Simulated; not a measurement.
**EuMn2As2: which magnetic order is lowest**

Wanted: the moments of EuMn2As2 and the energy of each order that was tried.

Main program and level: unnamed code; PBEsol with U = 6 eV on Eu f; plane-wave spin-polarised DFT, collinear, default PAW files, self-consistent single point.

In doubt: warnings of the run leave room for a lower electronic state, so energies may not be the lowest and differences between runs may mislead.

**1. Set-up**

It takes space group P-3m1 (No. 164, trigonal). Conventional cell: a = 4.015 Å, b = 4.015 Å, c = 7.125 Å, α = 90.00°, β = 90.00°, γ = 120.00°. Eu has 6 As at 3.04 Å nearest. Nearest to Mn lie 4 As at 2.42 to 2.45 Å. Nearest to As lie 4 Mn at 2.42 to 2.45 Å and 3 Eu at 3.04 Å. Farther neighbours are not listed.

**2. Order 1, typed as ferro +++**

The density is converged from the given moments; the state reached depends on that start.

All moments start parallel, the simplest order.

The input, input.yaml:

```yaml
crystal:
  lattice:
    - [4.014804645, 0.0, 0.0]
    - [-2.0074023225, 3.4769228138, 0.0]
    - [0.0, 0.0, 7.124742]
  atoms:
    - { symbol: Eu, position: [0.0, 0.0, 0.0], spin: 7.0 }
    - { symbol: Mn, position: [0.66666667, 0.33333333, 0.385679], spin: 3.5 }
    - { symbol: Mn, position: [0.33333333, 0.66666667, 0.614321], spin: 3.5 }
    - { symbol: As, position: [0.66666667, 0.33333333, 0.724843] }
    - { symbol: As, position: [0.33333333, 0.66666667, 0.275157] }
magnetization:
  spin_polarized: true
kpoints:
  mp_grid: { grid: [12, 12, 6] }
hamiltonian:
  xc: pbesol
  hubbard: { sites: [{ species: Eu, l: f, u_eff: 6.0 }] }
scf:
  occupations: { method: fermi_dirac, width: 0.1 }
checkpoint:
  write: ground.run
  compress: false
  write_wavefunctions: false
  write_every: 100000
```

On the command line:

```console
> dft run input.yaml --threads 8 --pin off --max-ram 15360MiB --backend cpu --events-out ev --progress --plain --runs-dir out
```

Numbers of over 12 decimals in the logs are rounded to 6 here.

What it wrote:

```text
Eu: projections on atomic orbitals take those of the free atom [Kr 4d10] 4f7 5s2 5p6 5d0 6s2, of charge +0.00 (hamiltonian.pseudopotentials.projection_atoms); the dataset's partial waves leave at most 1.0e-3 of an orbital's norm unspanned inside its sphere
Mn: projections on atomic orbitals take those of the free atom [Ne] 3s2 3p6 3d5 4s2, of charge +0.00 (hamiltonian.pseudopotentials.projection_atoms); the dataset's partial waves leave at most 9.0e-7 of an orbital's norm unspanned inside its sphere
As: projections on atomic orbitals take those of the free atom [Ar] 3d10 4s2 4p3, of charge +0.00 (hamiltonian.pseudopotentials.projection_atoms); the dataset's partial waves leave at most 1.7e-6 of an orbital's norm unspanned inside its sphere
Engine: dft, aarch64-unknown-linux-gnu
Pseudopotentials: kind: paw
Pseudopotential: Eu, paw, valence charge 17, recommended cutoff 420 eV (normal), Eu.paw
Pseudopotential: Mn, paw, valence charge 15, recommended cutoff 420 eV (normal), Mn.paw
Pseudopotential: As, paw, valence charge 15, recommended cutoff 420 eV (normal), As.paw
Functional definition: PBEsol
  exchange = pbesol_x
  correlation = pbesol_c
Crystal: 5 atoms, lattice volume = 99.455 Å³
Basis set: ecut = 420 eV, 1955 PW (Γ)
Bands: 55, of which v1, the nominal top of the filled ones, is band 39 counted from 1 (38 counted from 0)
Symmetry: 12 space group operations
Space group: P-3m1 (ITA 164), of the structure as read, at distance tolerance 4.6e-5 Å
Magnetic group: BNS 164.85 (UNI 1315), of the structure as read, at distance tolerance 4.6e-5 Å
k-points: 100 of 864
Non-local potential: Eu, projectors of the file, l = 0: 3, l = 1: 2, l = 2: 2, l = 3: 3
Non-local potential: Mn, projectors of the file, l = 0: 3, l = 1: 2, l = 2: 3, l = 3: 1
Non-local potential: As, projectors of the file, l = 0: 2, l = 1: 2, l = 2: 3, l = 3: 1
PAW form: soft (Blöchl's): semilocal exchange-correlation on the pseudo side does not see the compensation charge
PAW frozen core: Eu, regenerated for the run's functional, and the local potential with it (the file was generated under x = pbe(κ = 0.804, μ = 0.219515), c = pbe(β = 0.066725))
PAW frozen core: Mn, regenerated for the run's functional, and the local potential with it (the file was generated under x = pbe(κ = 0.804, μ = 0.219515), c = pbe(β = 0.066725))
PAW frozen core: As, regenerated for the run's functional, and the local potential with it (the file was generated under x = pbe(κ = 0.804, μ = 0.219515), c = pbe(β = 0.066725))
PAW one-centre angular grid: Eu, 590 points (default); XC on 64 Gauss nodes
PAW one-centre angular grid: Mn, 590 points (default); XC on 64 Gauss nodes
PAW one-centre angular grid: As, 590 points (default); XC on 64 Gauss nodes
Initial density: superposition of atomic densities (chi_scale 0.1, normalization cell)
Starting moments: Σ|m| = 7 μB on 2 of 5 sites
Initial wavefunctions: pseudopotential atomic-orbital guess
Functional: x = pbesol(κ = 0.804, μ = 0.123457), c = pbesol(β = 0.046)
SCF iter   1: F=—  HF=-26028.453140 eV  |F-HF|=—  |Δ(HF+E_count)|=         —  Δρ=4.78e-2 (↑3.66e-2 ↓4.78e-2)  dr2=3.14e0  dr2_m=1.10e0  M=12.559 μB ∫|m|=12.998 μB  β_m=0.30  ethr=3.10e-3  ⟨swp⟩=5.8  Hψ=37669  notcnv=0  defer=52
preconditioner: auto → Kerker (q_TF=auto, 2.614 Å⁻¹)  [metal: Δε(μ)=0.005 eV  Ē_g=10.539 eV  σ=0.100 eV  W_gap=0.01  n_scr=34 (ndim 8)  ℏωp=23.3 eV  f_vac=0.000  D(μ)=4.48/eV (n_scr^D=36)]
spin=Collinear: Kerker preconditioning applied to the charge; magnetization (m = ρ↑ − ρ↓) channel mixes plain (no charge-response kernel on spin).
SCF iter   2: F=—  HF=-26029.179199 eV  |F-HF|=—  |Δ(HF+E_count)|=   7.26e-1  Δρ=3.06e-2 (↑2.85e-2 ↓3.06e-2)  dr2=9.42e-1  dr2_m=6.90e-1  M=12.384 μB ∫|m|=12.838 μB  β_m=0.49  ethr=3.10e-3  ⟨swp⟩=2.5  Hψ=17335  notcnv=0  defer=2
SCF iter   3: F=—  HF=-26029.448316 eV  |F-HF|=—  |Δ(HF+E_count)|=   2.69e-1  Δρ=2.84e-2 (↑2.84e-2 ↓1.53e-2)  dr2=8.53e-1  dr2_m=2.67e-1  M=12.527 μB ∫|m|=13.056 μB  β_m=0.51  ethr=1.22e-3  ⟨swp⟩=1.6  Hψ=13590  notcnv=0
SCF iter   4: F=—  HF=-26029.902695 eV  |F-HF|=—  |Δ(HF+E_count)|=   4.54e-1  Δρ=1.55e-2 (↑1.55e-2 ↓9.73e-3)  dr2=4.60e-1  dr2_m=5.27e-2  M=12.446 μB ∫|m|=13.041 μB  β_m=0.57  ethr=1.11e-3  ⟨swp⟩=2.9  Hψ=22287  notcnv=0  defer=1
SCF iter   5: F=—  HF=-26029.991096 eV  |F-HF|=—  |Δ(HF+E_count)|=   8.84e-2  Δρ=1.27e-2 (↑1.27e-2 ↓2.77e-3)  dr2=2.62e-1  dr2_m=3.23e-2  M=12.450 μB ∫|m|=13.035 μB  β_m=0.69  ethr=5.98e-4  ⟨swp⟩=2.2  Hψ=15723  notcnv=0
SCF iter   6: F=—  HF=-26030.003899 eV  |F-HF|=—  |Δ(HF+E_count)|=   1.28e-2  Δρ=1.31e-3 (↑1.16e-3 ↓1.31e-3)  dr2=1.29e-2  dr2_m=7.40e-5  M=12.408 μB ∫|m|=12.998 μB  β_m=0.84  ethr=3.40e-4  ⟨swp⟩=3.6  Hψ=25302  notcnv=0
SCF iter   7: F=—  HF=-26030.016140 eV  |F-HF|=—  |Δ(HF+E_count)|=   1.22e-2  Δρ=1.49e-3 (↑1.49e-3 ↓6.19e-4)  dr2=2.88e-3  dr2_m=4.40e-4  M=12.383 μB ∫|m|=12.969 μB  β_m=0.87  ethr=1.67e-5  ⟨swp⟩=2.5  Hψ=21296  notcnv=0  defer=3
SCF iter   8: F=—  HF=-26030.018116 eV  |F-HF|=—  |Δ(HF+E_count)|=   1.98e-3  Δρ=1.39e-3 (↑1.39e-3 ↓3.91e-4)  dr2=2.19e-3  dr2_m=4.53e-4  M=12.368 μB ∫|m|=12.954 μB  β_m=0.84  ethr=3.74e-6  ⟨swp⟩=2.0  Hψ=19748  notcnv=0
SCF iter   9: F=—  HF=-26030.018533 eV  |F-HF|=—  |Δ(HF+E_count)|=   4.16e-4  Δρ=7.65e-4 (↑7.65e-4 ↓2.01e-4)  dr2=8.02e-4  dr2_m=1.41e-4  M=12.362 μB ∫|m|=12.949 μB  β_m=0.91  ethr=2.85e-6  ⟨swp⟩=2.1  Hψ=18911  notcnv=0
SCF iter  10: F=—  HF=-26030.018945 eV  |F-HF|=—  |Δ(HF+E_count)|=   4.12e-4  Δρ=4.08e-4 (↑4.08e-4 ↓1.77e-4)  dr2=3.07e-4  dr2_m=3.83e-5  M=12.353 μB ∫|m|=12.940 μB  β_m=0.95  ethr=1.04e-6  ⟨swp⟩=2.0  Hψ=19348  notcnv=0
Initial density: handed on by an earlier stage of this run
Starting moments: Σ|m| = 7 μB on 2 of 5 sites; this step starts from the density that it was given
[...]
iteration 1: the SCF starts in the orbital order of the open f shells that the search before it chose, by its bands or by converging an SCF in each of two, with that order's moments; no other order was found more than 0.2 meV higher (one found slightly lower counts as degenerate)
preconditioner: auto → Kerker (q_TF=auto, 2.614 Å⁻¹)  [metal: Δε(μ)=0.004 eV  Ē_g=10.345 eV  σ=0.100 eV  W_gap=0.01  n_scr=34 (ndim 8)  ℏωp=23.3 eV  f_vac=0.004  D(μ)=4.19/eV (n_scr^D=36)]
spin=Collinear: Kerker preconditioning applied to the charge; magnetization (m = ρ↑ − ρ↓) channel mixes plain (no charge-response kernel on spin).
[...]
SCF iter  14: F=—  HF=-26030.016913 eV  |F-HF|=—  |Δ(HF+E_count)|=   5.97e-2  Δρ=8.24e-3 (↑5.81e-3 ↓8.24e-3)  dr2=1.85e-2  dr2_m=4.05e-2  M=2.024 μB ∫|m|=12.634 μB  β_m=0.44  ethr=3.54e-6  ⟨swp⟩=2.6  Hψ=21501  notcnv=0  defer=1028
SCF iter  15: F=—  HF=-26029.975074 eV  |F-HF|=—  |Δ(HF+E_count)|=   4.18e-2  Δρ=1.58e-2 (↑1.58e-2 ↓1.03e-2)  dr2=4.51e-2  dr2_m=1.46e-1  M=1.285 μB ∫|m|=13.454 μB  β_m=0.59  ethr=3.54e-6  ⟨swp⟩=3.4  Hψ=27326  notcnv=0  defer=1019  recentre
SCF iter  16: F=—  HF=-26030.026720 eV  |F-HF|=—  |Δ(HF+E_count)|=   5.16e-2  Δρ=2.78e-3 (↑2.25e-3 ↓2.78e-3)  dr2=6.28e-3  dr2_m=4.61e-3  M=1.860 μB ∫|m|=12.823 μB  β_m=0.75  ethr=3.54e-6  ⟨swp⟩=3.0  Hψ=23656  notcnv=0  defer=1000
SCF iter  17: F=—  HF=-26030.027368 eV  |F-HF|=—  |Δ(HF+E_count)|=   6.48e-4  Δρ=6.45e-4 (↑6.45e-4 ↓4.31e-4)  dr2=1.50e-3  dr2_m=9.37e-5  M=1.773 μB ∫|m|=12.926 μB  β_m=0.70  ethr=3.54e-6  ⟨swp⟩=2.0  Hψ=18390  notcnv=0  defer=995
SCF iter  18: F=—  HF=-26030.027145 eV  |F-HF|=—  |Δ(HF+E_count)|=   2.23e-4  Δρ=3.67e-4 (↑3.46e-4 ↓3.67e-4)  dr2=2.01e-4  dr2_m=9.97e-5  M=1.772 μB ∫|m|=12.927 μB  β_m=0.62  ethr=1.95e-6  ⟨swp⟩=2.2  Hψ=15413  notcnv=0  defer=963
SCF iter  19: F=—  HF=-26030.027168 eV  |F-HF|=—  |Δ(HF+E_count)|=   2.25e-5  Δρ=1.25e-4 (↑7.17e-5 ↓1.25e-4)  dr2=2.46e-5  dr2_m=7.03e-6  M=1.783 μB ∫|m|=12.914 μB  β_m=0.81  ethr=2.61e-7  ⟨swp⟩=2.4  Hψ=15849  notcnv=0  defer=973
SCF iter  20: F=—  HF=-26030.027176 eV  |F-HF|=—  |Δ(HF+E_count)|=   8.14e-6  Δρ=5.94e-5 (↑3.29e-5 ↓5.94e-5)  dr2=4.47e-6  dr2_m=1.31e-6  M=1.790 μB ∫|m|=12.906 μB  β_m=0.91  ethr=3.19e-8  ⟨swp⟩=1.8  Hψ=13384  notcnv=0  defer=973
SCF iter  21: F=—  HF=-26030.027176 eV  |F-HF|=—  |Δ(HF+E_count)|=   3.43e-7  Δρ=2.07e-5 (↑7.77e-6 ↓2.07e-5)  dr2=1.28e-6  dr2_m=7.14e-8  M=1.788 μB ∫|m|=12.908 μB  β_m=0.88  ethr=5.81e-9  ⟨swp⟩=1.9  Hψ=13339  notcnv=0  defer=973
SCF iter  22: F=—  HF=-26030.027176 eV  |F-HF|=—  |Δ(HF+E_count)|=   1.96e-9  Δρ=1.16e-5 (↑8.02e-6 ↓1.16e-5)  dr2=6.83e-7  dr2_m=6.87e-9  M=1.788 μB ∫|m|=12.907 μB  β_m=0.94  ethr=1.66e-9  ⟨swp⟩=2.4  Hψ=15103  notcnv=0  defer=973
SCF iter  23: F=-26030.027176 eV  HF=-26030.027176 eV  |F-HF|=5.48e-8  |Δ(HF+E_count)|=   4.94e-8  Δρ=2.47e-6 (↑2.47e-6 ↓2.31e-6)  dr2=6.07e-8  dr2_m=1.44e-10  M=1.788 μB ∫|m|=12.907 μB  ethr=1.30e-10  ⟨swp⟩=2.3  Hψ=31909  notcnv=0
SCF 1 converged in 23 iterations: F = -26030.027176 eV  dr2 = 6.07e-8
  greatest PAW one-centre occupation: 1.001 electrons in one spin orbital (limit 2), on the Mn atom at site 2 (counted from 0), in its partial waves of l = 1
WARN: an SCF from ferrimagnetic starting moments (7.00, 3.50, -3.50, 0.00, 0.00 Bohr magnetons, atom by atom) was not made, by what the run has read of turns of its moments that order reads lower: the deck asks for what bars it, or types moments that do (magnetization.spin_polarized, in the input reference, names some of the keys), or the run goes by scf.lower_state_search: light, the default, which as a rule tries one only behind a close that has lost an order of both signs, or on which an open d or half-filled 4f shell of a PAW file has lost a moment that was set nearer to Hund's than to what is left; [rest of the remark cut]
SCF converged after 33 iterations (10 of them in the search for the orbital order of the open f shells)
Magnetization: 1.7885 μB (39.3942 up, 37.6058 down)
Absolute magnetization: 12.9058 μB (∫|ρ↑−ρ↓|, with the PAW one-centre terms)
Spin contamination: 5.4224 ħ² per cell (⟨S²⟩ above its minimum at these occupations)
Per-site moments (μB) at R_I (Å): [(6.864400, 1.252272), (-2.548748, 0.996788), (-2.548748, 0.996788), (0.073600, 0.996788), (0.073600, 0.996788)]
Free energy (F): -26030.027176 eV
Harris-Foulkes:  -26030.027176 eV  (|F-HF|=5.48e-8)
Internal energy: -26029.890576 eV  (E = F + TS)
E sigma→0 (E₀):  -26029.958876 eV
Entropy (-TS):   -0.136600 eV (-27.320 meV/atom)
Fermi energy:    12.405573 eV
--- Per-component energies (eV) ---
  E_band       = -927.388743
  E_kinetic    = 1172.535835
  E_local      = -9820.758242  (includes V_loc(G=0)·N_el)
  E_nonlocal   = -364.521485
  E_hartree    = 4563.558322
  E_xc         = -559.646941
  E_vxc        = -651.970614  (∫ρ·V_xc dr)
  E_hubbard    = 0.216246  (on-site DFT+U / exact-exchange correction)
  E_vhub       = -20.430583  (the Hubbard potential's part of the band-sum identity)
  E_paw        = -12421.781631  (= ΣΔE_a)
  E_vpaw       = -369.370441  (= ΣTr[D̂ρ^β])
  E_aug_tail   = -0.000001  (compensation charges beyond the density's cutoff)
  E_ewald      = -8602.351668
  E_core_change = 2.858989  (= ΣΔE_core)
  E_smearing   = -0.136600  (= −TS)
  E_closure    = -0.000000  (closes the sum)
  Σ components = -26030.027176   (vs F -26030.027176, Δ=0.00e0)
Occupation matrices written to <dir>
```

It took 36 s on 8 threads of Arm Neoverse V2, shared host; peak memory 1.6 GiB; 4.2 min of CPU time.

Site moment by atom:

| atom | site moment (μB) |
| --- | --- |
| Eu1 | 6.86 |
| Mn2 | -2.55 |
| Mn3 | -2.55 |
| As4 | 0.07 |
| As5 | 0.07 |

The run ends ferrimagnetic, with moments up to 6.86 μB; some typed moments turned over.

**3. Run 2 (antiferro q=(0,1/2,1/2) +−+−−+)**

Wavevectors q are in fractions of the reciprocal vectors of the first cell as typed.

Opposed moments come next.

This order needs a doubled cell of 10 atoms.

input.yaml, the sections that differ from step 2:

```yaml
crystal:
  lattice:
    - [4.014804645, 0.0, 0.0]
    - [-4.014804645, 6.9538456276, 0.0]
    - [-2.0074023225, 3.4769228138, 7.124742]
  atoms:
    - { symbol: Eu, position: [0.0, 0.0, 0.0], spin: 7.0 }
    - { symbol: Eu, position: [0.0, 0.5, 0.0], spin: -7.0 }
    - { symbol: Mn, position: [0.66666667, 0.973827165, 0.385679], spin: 3.5 }
    - { symbol: Mn, position: [0.66666667, 0.473827165, 0.385679], spin: -3.5 }
    - { symbol: Mn, position: [0.33333333, 0.026172835, 0.614321], spin: -3.5 }
    - { symbol: Mn, position: [0.33333333, 0.526172835, 0.614321], spin: 3.5 }
    - { symbol: As, position: [0.66666667, 0.804245165, 0.724843] }
    - { symbol: As, position: [0.66666667, 0.304245165, 0.724843] }
    - { symbol: As, position: [0.33333333, 0.195754835, 0.275157] }
    - { symbol: As, position: [0.33333333, 0.695754835, 0.275157] }
kpoints:
  mp_grid: { grid: [11, 11, 11] }
# magnetization, hamiltonian, scf, checkpoint: as in step 2
```

What it wrote:

```text
Eu: projections on atomic orbitals take those of the free atom [Kr 4d10] 4f7 5s2 5p6 5d0 6s2, of charge +0.00 (hamiltonian.pseudopotentials.projection_atoms); the dataset's partial waves leave at most 1.0e-3 of an orbital's norm unspanned inside its sphere
Mn: projections on atomic orbitals take those of the free atom [Ne] 3s2 3p6 3d5 4s2, of charge +0.00 (hamiltonian.pseudopotentials.projection_atoms); the dataset's partial waves leave at most 9.0e-7 of an orbital's norm unspanned inside its sphere
As: projections on atomic orbitals take those of the free atom [Ar] 3d10 4s2 4p3, of charge +0.00 (hamiltonian.pseudopotentials.projection_atoms); the dataset's partial waves leave at most 1.7e-6 of an orbital's norm unspanned inside its sphere
Engine: dft, aarch64-unknown-linux-gnu
Pseudopotentials: kind: paw
Pseudopotential: Eu, paw, valence charge 17, recommended cutoff 420 eV (normal), Eu.paw
Pseudopotential: Mn, paw, valence charge 15, recommended cutoff 420 eV (normal), Mn.paw
Pseudopotential: As, paw, valence charge 15, recommended cutoff 420 eV (normal), As.paw
Functional definition: PBEsol
  exchange = pbesol_x
  correlation = pbesol_c
Crystal: 10 atoms, lattice volume = 198.911 Å³
Basis set: ecut = 420 eV, 3915 PW (Γ)
Bands: 110, of which v1, the nominal top of the filled ones, is band 77 counted from 1 (76 counted from 0)
Symmetry: 2 space group operations
Space group: Cm (ITA 8), of the structure as read, at distance tolerance 5.8e-5 Å
Magnetic group: BNS 8.35 (UNI 42), of the structure as read, at distance tolerance 5.8e-5 Å
k-points: 366 of 1331 (time reversal used)
Non-local potential: Eu, projectors of the file, l = 0: 3, l = 1: 2, l = 2: 2, l = 3: 3
Non-local potential: Mn, projectors of the file, l = 0: 3, l = 1: 2, l = 2: 3, l = 3: 1
Non-local potential: As, projectors of the file, l = 0: 2, l = 1: 2, l = 2: 3, l = 3: 1
PAW form: soft (Blöchl's): semilocal exchange-correlation on the pseudo side does not see the compensation charge
PAW frozen core: Eu, regenerated for the run's functional, and the local potential with it (the file was generated under x = pbe(κ = 0.804, μ = 0.219515), c = pbe(β = 0.066725))
PAW frozen core: Mn, regenerated for the run's functional, and the local potential with it (the file was generated under x = pbe(κ = 0.804, μ = 0.219515), c = pbe(β = 0.066725))
PAW frozen core: As, regenerated for the run's functional, and the local potential with it (the file was generated under x = pbe(κ = 0.804, μ = 0.219515), c = pbe(β = 0.066725))
PAW one-centre angular grid: Eu, 590 points (default); XC on 64 Gauss nodes
PAW one-centre angular grid: Mn, 590 points (default); XC on 64 Gauss nodes
PAW one-centre angular grid: As, 590 points (default); XC on 64 Gauss nodes
Initial density: superposition of atomic densities (chi_scale 0.1, normalization cell)
Starting moments: Σ|m| = 14 μB on 4 of 10 sites
Starting magnetic order: antiferromagnet; a translation exchanges its spin sublattices: spin-degenerate at every k-point
Initial wavefunctions: pseudopotential atomic-orbital guess
Functional: x = pbesol(κ = 0.804, μ = 0.123457), c = pbesol(β = 0.046)
SCF iter   1: F=—  HF=-52057.457455 eV  |F-HF|=—  |Δ(HF+E_count)|=         —  Δρ=3.44e-2 (↑3.44e-2 ↓3.44e-2)  dr2=4.88e0  dr2_m=1.20e0  M=0.000 μB ∫|m|=26.944 μB  β_m=0.30  ethr=3.10e-3  ⟨swp⟩=4.8  Hψ=252368  notcnv=0  defer=6872
preconditioner: auto → Kerker (q_TF=auto, 2.614 Å⁻¹)  [metal: Δε(μ)=0.001 eV  Ē_g=10.548 eV  σ=0.100 eV  W_gap=0.00  n_scr=62 (ndim 8)  ℏωp=23.3 eV  f_vac=0.000  D(μ)=7.37/eV (n_scr^D=62)]
spin=Collinear: Kerker preconditioning applied to the charge; magnetization (m = ρ↑ − ρ↓) channel mixes plain (no charge-response kernel on spin).
SCF iter   2: F=—  HF=-52057.825218 eV  |F-HF|=—  |Δ(HF+E_count)|=   3.68e-1  Δρ=2.81e-2 (↑2.81e-2 ↓2.81e-2)  dr2=2.81e0  dr2_m=7.42e-1  M=0.000 μB ∫|m|=27.580 μB  β_m=0.60  ethr=3.10e-3  ⟨swp⟩=2.3  Hψ=136245  notcnv=0  defer=2
SCF iter   3: F=—  HF=-52060.606343 eV  |F-HF|=—  |Δ(HF+E_count)|=    2.78e0  Δρ=1.31e-2 (↑1.31e-2 ↓1.31e-2)  dr2=1.32e0  dr2_m=9.84e-2  M=0.000 μB ∫|m|=27.588 μB  β_m=0.62  ethr=1.82e-3  ⟨swp⟩=3.8  Hψ=168403  notcnv=0
SCF iter   4: F=—  HF=-52060.416413 eV  |F-HF|=—  |Δ(HF+E_count)|=   1.90e-1  Δρ=6.02e-3 (↑6.01e-3 ↓6.02e-3)  dr2=3.29e-1  dr2_m=1.34e-2  M=0.000 μB ∫|m|=28.036 μB  β_m=0.64  ethr=8.55e-4  ⟨swp⟩=3.8  Hψ=164504  notcnv=0  defer=52
SCF iter   5: F=—  HF=-52060.391446 eV  |F-HF|=—  |Δ(HF+E_count)|=   2.50e-2  Δρ=6.36e-3 (↑6.36e-3 ↓6.35e-3)  dr2=3.75e-1  dr2_m=4.82e-3  M=-0.000 μB ∫|m|=28.168 μB  β_m=0.59  ethr=2.14e-4  ⟨swp⟩=5.3  Hψ=207375  notcnv=0  defer=18
SCF iter   6: F=—  HF=-52060.385677 eV  |F-HF|=—  |Δ(HF+E_count)|=   5.77e-3  Δρ=4.53e-3 (↑4.52e-3 ↓4.53e-3)  dr2=1.87e-1  dr2_m=3.65e-3  M=0.000 μB ∫|m|=28.169 μB  β_m=0.60  ethr=2.14e-4  ⟨swp⟩=2.1  Hψ=111217  notcnv=0  defer=2
SCF iter   7: F=—  HF=-52060.399982 eV  |F-HF|=—  |Δ(HF+E_count)|=   1.43e-2  Δρ=2.05e-3 (↑2.05e-3 ↓2.03e-3)  dr2=3.73e-2  dr2_m=1.44e-3  M=-0.000 μB ∫|m|=28.173 μB  β_m=0.68  ethr=1.22e-4  ⟨swp⟩=2.0  Hψ=93191  notcnv=0  defer=1
SCF iter   8: F=—  HF=-52060.410041 eV  |F-HF|=—  |Δ(HF+E_count)|=   1.01e-2  Δρ=1.14e-3 (↑1.09e-3 ↓1.14e-3)  dr2=8.30e-3  dr2_m=7.79e-4  M=0.002 μB ∫|m|=28.196 μB  β_m=0.75  ethr=2.42e-5  ⟨swp⟩=3.0  Hψ=114770  notcnv=0  defer=2
SCF iter   9: F=—  HF=-52060.415213 eV  |F-HF|=—  |Δ(HF+E_count)|=   5.17e-3  Δρ=1.38e-3 (↑1.22e-3 ↓1.38e-3)  dr2=1.49e-2  dr2_m=4.95e-4  M=-0.011 μB ∫|m|=28.194 μB  β_m=0.51  ethr=5.39e-6  ⟨swp⟩=3.0  Hψ=156059  notcnv=0
Error: SIGTERM received: cancelled by the caller after 9 completed SCF iterations
```

Wall time 5 min (8 threads); peak memory 10 GiB.

Residual by cycle:

cycle, log10 residual and a bar from the least value:
```
        1        0.7 ##############################
        2        0.4 ###########################
        3        0.1 ########################
        4       -0.5 #################
        5       -0.4 ##################
        6       -0.7 ###############
        7       -1.4 #######
        8       -2.1 
        9       -1.8 ###
```

The run was cut off at its time limit.

After 9 cycles the residual stands at 0.015.

The program's message: “Error: SIGTERM received: cancelled by the caller after 9 completed SCF iterations”

(Continued in part 2 of 2.)

[Logs and program files are shortened in this print: banners, set-up blocks, solver, clock and traceback lines can be left out without a mark of their own.]

[Logs are printed without paths, hosts, clocks, repeated set-up lines and the standing remarks that a program may print on its own settings, such as how far it seeks lower states.]

[Hosts, paths, dates, database ids (printed as entryN), source tags and the programs' standing remarks are cut or masked in the printed files.]

[Where a cell is said to come from a database of computed structures, the database is the Materials Project.]
